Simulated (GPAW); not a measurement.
# BaTiO3: what the settings do to the optical spectrum, part 2 of 2

Settings are changed, step by step, from a base run on BaTiO3.

GPAW 26.7.0; DFT, LDA, plane-wave PAW (GPAW data sets), scalar-relativistic, RPA, optical limit.

So far, electronic dielectric constant ε∞, mean over x, y and z (by symmetry where fewer were run): step 4 (dielectric function, RPA) 6.23.

### Step 7. Another setting tried

In this try the input is made faulty on purpose, to show what that does.

This step: DFT, LDA, plane-wave PAW (GPAW data sets), scalar-relativistic, linear-response TDDFT with the alda2 kernel, optical limit (GPAW 26.7.0).

df.py reads:

```python
from gpaw.response.df import DielectricFunction

df = DielectricFunction('full.gpw', frequencies={'type': 'nonlinear', 'domega0': 0.03, 'omega2': 8},
                        ecut=80,
                        eta=0.15,
                        nbands=43,
                        txt='df.txt')
for direction in ['x']:
    df.get_dielectric_function(xc='ALDA2', direction=direction, filename=f'df_{direction}.csv')
```

On the command line:

```bash
$ OMP_NUM_THREADS=1 python df.py
```

Output:

```text
Using integrator: PointIntegrator
NonLinearFrequencyDescriptor(from 0.000 to 79.533 eV, 519 points)
Nonperiodic BCs:  [False False False]
Using integrator: PointIntegrator
NonLinearFrequencyDescriptor(from 0.000 to 79.533 eV, 519 points)
Nonperiodic BCs:  [False False False]

Calculating chi0 body with:
    Ground state adapter containing:
    Number of spins: 1
    Number of kpoints: 512
    Number of irreducible kpoints: 35
    Number of completely occupied states: 20
    Number of partially occupied states: 20

    Linear response parametrization:
    q_c: [0.0, 0.0, 0.0]
    Number of frequency points: 519
    Planewave cutoff: 80.0
    Number of bands: 43
    Number of planewaves: 93
    Broadening (eta): 0.15

Integrating chi0 body.

Symmetries of q_c:
    Direct symmetries (Uq -> q): 48
    Indirect symmetries (TUq -> q): 0
In total 48 allowed symmetries.

35 groups of equivalent kpoints. 93.1640625% reduction.

Integral kind: spectral function

Calculating chi0 optical extensions with:
    Ground state adapter containing:
    Number of spins: 1
    Number of kpoints: 512
    Number of irreducible kpoints: 35
    Number of completely occupied states: 20
    Number of partially occupied states: 20

    Linear response parametrization:
    Number of frequency points: 519
    Planewave cutoff: 80.0
    Number of bands: 43
    Number of planewaves: 93
    Broadening (eta): 0.15
Integrating chi0 head and wings.

Symmetries of q_c:
    Direct symmetries (Uq -> q): 48
    Indirect symmetries (TUq -> q): 0
In total 48 allowed symmetries.

35 groups of equivalent kpoints. 93.1640625% reduction.

Integral kind: spectral function wings

--- standard output ---
[traceback left out]
AssertionError
```

Run time: 23 s. Hardware: 1 thread of Arm Neoverse N1, shared host; peak memory 0.48 GiB.

The run ended with an error.

The fault put into the input: a kernel that the program lacks.

The cure is a kernel that the program knows, such as RPA or ALDA.

### Step 8. Bootstrap kernel with scissors of 1 eV

The bootstrap kernel takes its long-range strength from the dielectric function itself, with no typed parameter.

This step: DFT, LDA, plane-wave PAW (GPAW data sets), scalar-relativistic, linear-response TDDFT with the bootstrap kernel, optical limit (GPAW 26.7.0).

df.py: that of step 7 with these lines changed.

```diff
@@ -6,4 +6,5 @@
                         nbands=43,
+                        eshift=1,
                         txt='df.txt')
 for direction in ['x']:
-    df.get_dielectric_function(xc='ALDA2', direction=direction, filename=f'df_{direction}.csv')
+    df.get_dielectric_function(xc='Bootstrap', direction=direction, filename=f'df_{direction}.csv')
```

On the command line:

```bash
$ OMP_NUM_THREADS=1 python df.py
```

Output:

```text
Using integrator: PointIntegrator
NonLinearFrequencyDescriptor(from 0.000 to 79.533 eV, 519 points)
Nonperiodic BCs:  [False False False]
Using integrator: PointIntegrator
NonLinearFrequencyDescriptor(from 0.000 to 79.533 eV, 519 points)
Nonperiodic BCs:  [False False False]

Calculating chi0 body with:
    Ground state adapter containing:
    Number of spins: 1
    Number of kpoints: 512
    Number of irreducible kpoints: 35
    Number of completely occupied states: 20
    Number of partially occupied states: 20

    Linear response parametrization:
    q_c: [0.0, 0.0, 0.0]
[...]
Calculating chi0 optical extensions with:
    Ground state adapter containing:
    Number of spins: 1
    Number of kpoints: 512
    Number of irreducible kpoints: 35
    Number of completely occupied states: 20
    Number of partially occupied states: 20

    Linear response parametrization:
    Number of frequency points: 519
    Planewave cutoff: 80.0
    Number of bands: 43
    Number of planewaves: 93
    Broadening (eta): 0.15
Integrating chi0 head and wings.

Symmetries of q_c:
    Direct symmetries (Uq -> q): 48
    Indirect symmetries (TUq -> q): 0
In total 48 allowed symmetries.

35 groups of equivalent kpoints. 93.1640625% reduction.

Integral kind: spectral function wings
```

Run time: 24 s. Hardware: 1 thread; peak memory 0.48 GiB.

Numbers from this step:

- electronic dielectric constant ε∞, mean over x, y and z (by symmetry where fewer were run): 6.226
- main peak of Im epsilon, first axis: 4.841 eV
- centre of weight of the strongest loss peak in the window: 14.11 eV

The Im ε has structure finer than the step of the table below, so its rows give means over 1 eV, whole bins alone (the curve runs from 0 to 19.8 eV). Peaks (eV: height): base run 4.0: 7.25, 7.3: 4.81, 9.0: 4.85; bootstrap kernel with scissors of 1 eV 4.2: 8.04, 4.8: 9.58, 8.2: 5.28.

The runs together. Table of Im ε by photon energy; means over each step:

| photon energy (eV) | base run | bootstrap kernel with scissors of 1 eV |
| --- | --- | --- |
| 1 | 0.109 | 0.0595 |
| 2 | 0.962 | 0.197 |
| 3 | 3.73 | 1.64 |
| 4 | 6.32 | 6.04 |
| 5 | 3.74 | 7.92 |
| 6 | 2.98 | 3.94 |
| 7 | 4.23 | 3.46 |
| 8 | 4.03 | 4.80 |
| 9 | 4.30 | 4.29 |
| 10 | 3.80 | 4.27 |
| 11 | 2.82 | 3.60 |
| 12 | 1.90 | 2.55 |
| 13 | 1.03 | 1.72 |
| 14 | 0.939 | 0.964 |
| 15 | 1.18 | 0.930 |
| 16 | 1.25 | 1.19 |
| 17 | 1.51 | 1.28 |
| 18 | 1.63 | 1.54 |
| 19 | 1.56 | 1.66 |

ε∞ stays at 6.23, the main peak goes from 3.96 to 4.84 eV and the centre of weight of the strongest loss peak goes from 13.1 to 14.1 eV, at about the same cost with the bands' step included (this step alone took 24 s, against 24 s). Kernel and scissors change together here, so their effects are mixed.

### Step 9. Runs side by side

Missteps, static runs and runs along another axis are left out of this table.

Times include the step that made the bands; memory is that of the last step alone.

Times are for 1 thread of Arm Neoverse N1, shared host. Results by setting:

| no. | run | main peak of Im epsilon, first axis (eV) | centre of weight of the strongest loss peak in the window (eV) | electronic dielectric constant ε∞, mean over x, y and z (by symmetry where fewer were run) | time | memory (GiB) |
| --- | --- | --- | --- | --- | --- | --- |
| 1 | dielectric function, RPA | 3.962 | 13.09 | 6.225 | 1.8 min | 0.48 |
| 2 | ALDA kernel | 3.952 | 12.97 | 6.353 | 1.9 min | 1.4 |
| 3 | broadening, 0.3 eV | 4.045 | 13.18 | 6.208 | 1.8 min | 0.48 |
| 4 | bootstrap kernel with scissors of 1 eV | 4.841 | 14.11 | 6.226 | 1.8 min | 0.48 |

### Step 10. What came out

```json
{"electronic dielectric constant ε∞, mean over x, y and z (by symmetry where fewer were run) (RPA)": "6.23", "main peak of Im epsilon, first axis": "3.96 eV", "centre of weight of the strongest loss peak in the window, first axis": "13.1 eV"}
```

**Reading.** ε∞, missteps apart, moves most in “ALDA kernel” (+2 %). It changes by under 1 % in “broadening, 0.3 eV” and “bootstrap kernel with scissors of 1 eV”. On the mesh the gap is 1.69 eV and the least direct gap 1.83 eV, so on this mesh the band edges lie at different points. In the base spectrum excitons and phonon-assisted transitions are missing; LDA gaps are as a rule too small, which pulls the onset down and ε∞ up. Long-range and bootstrap kernels model the attraction of electron and hole only roughly. Spin-orbit coupling is left out although heavy atoms are present. The sum runs over mesh points, so small or evenly spaced maxima can still be ripples of the mesh. The curves end at 20 eV, about where the summed bands run out. In this version of GPAW the matrix elements of the optical limit are incomplete, which can lower ε − 1 by up to a tenth where first-row anions or d states rule, and shift it by more in d metals.

[Machine, clock and banner lines and Python warnings are left out of the logs.]

[Logs are printed without paths, hosts, clocks, repeated set-up lines and the standing remarks that a program may print on its own settings, such as how far it seeks lower states.]

[Hosts, paths, dates, database ids (printed as entryN), source tags and the programs' standing remarks are cut or masked in the printed files.]
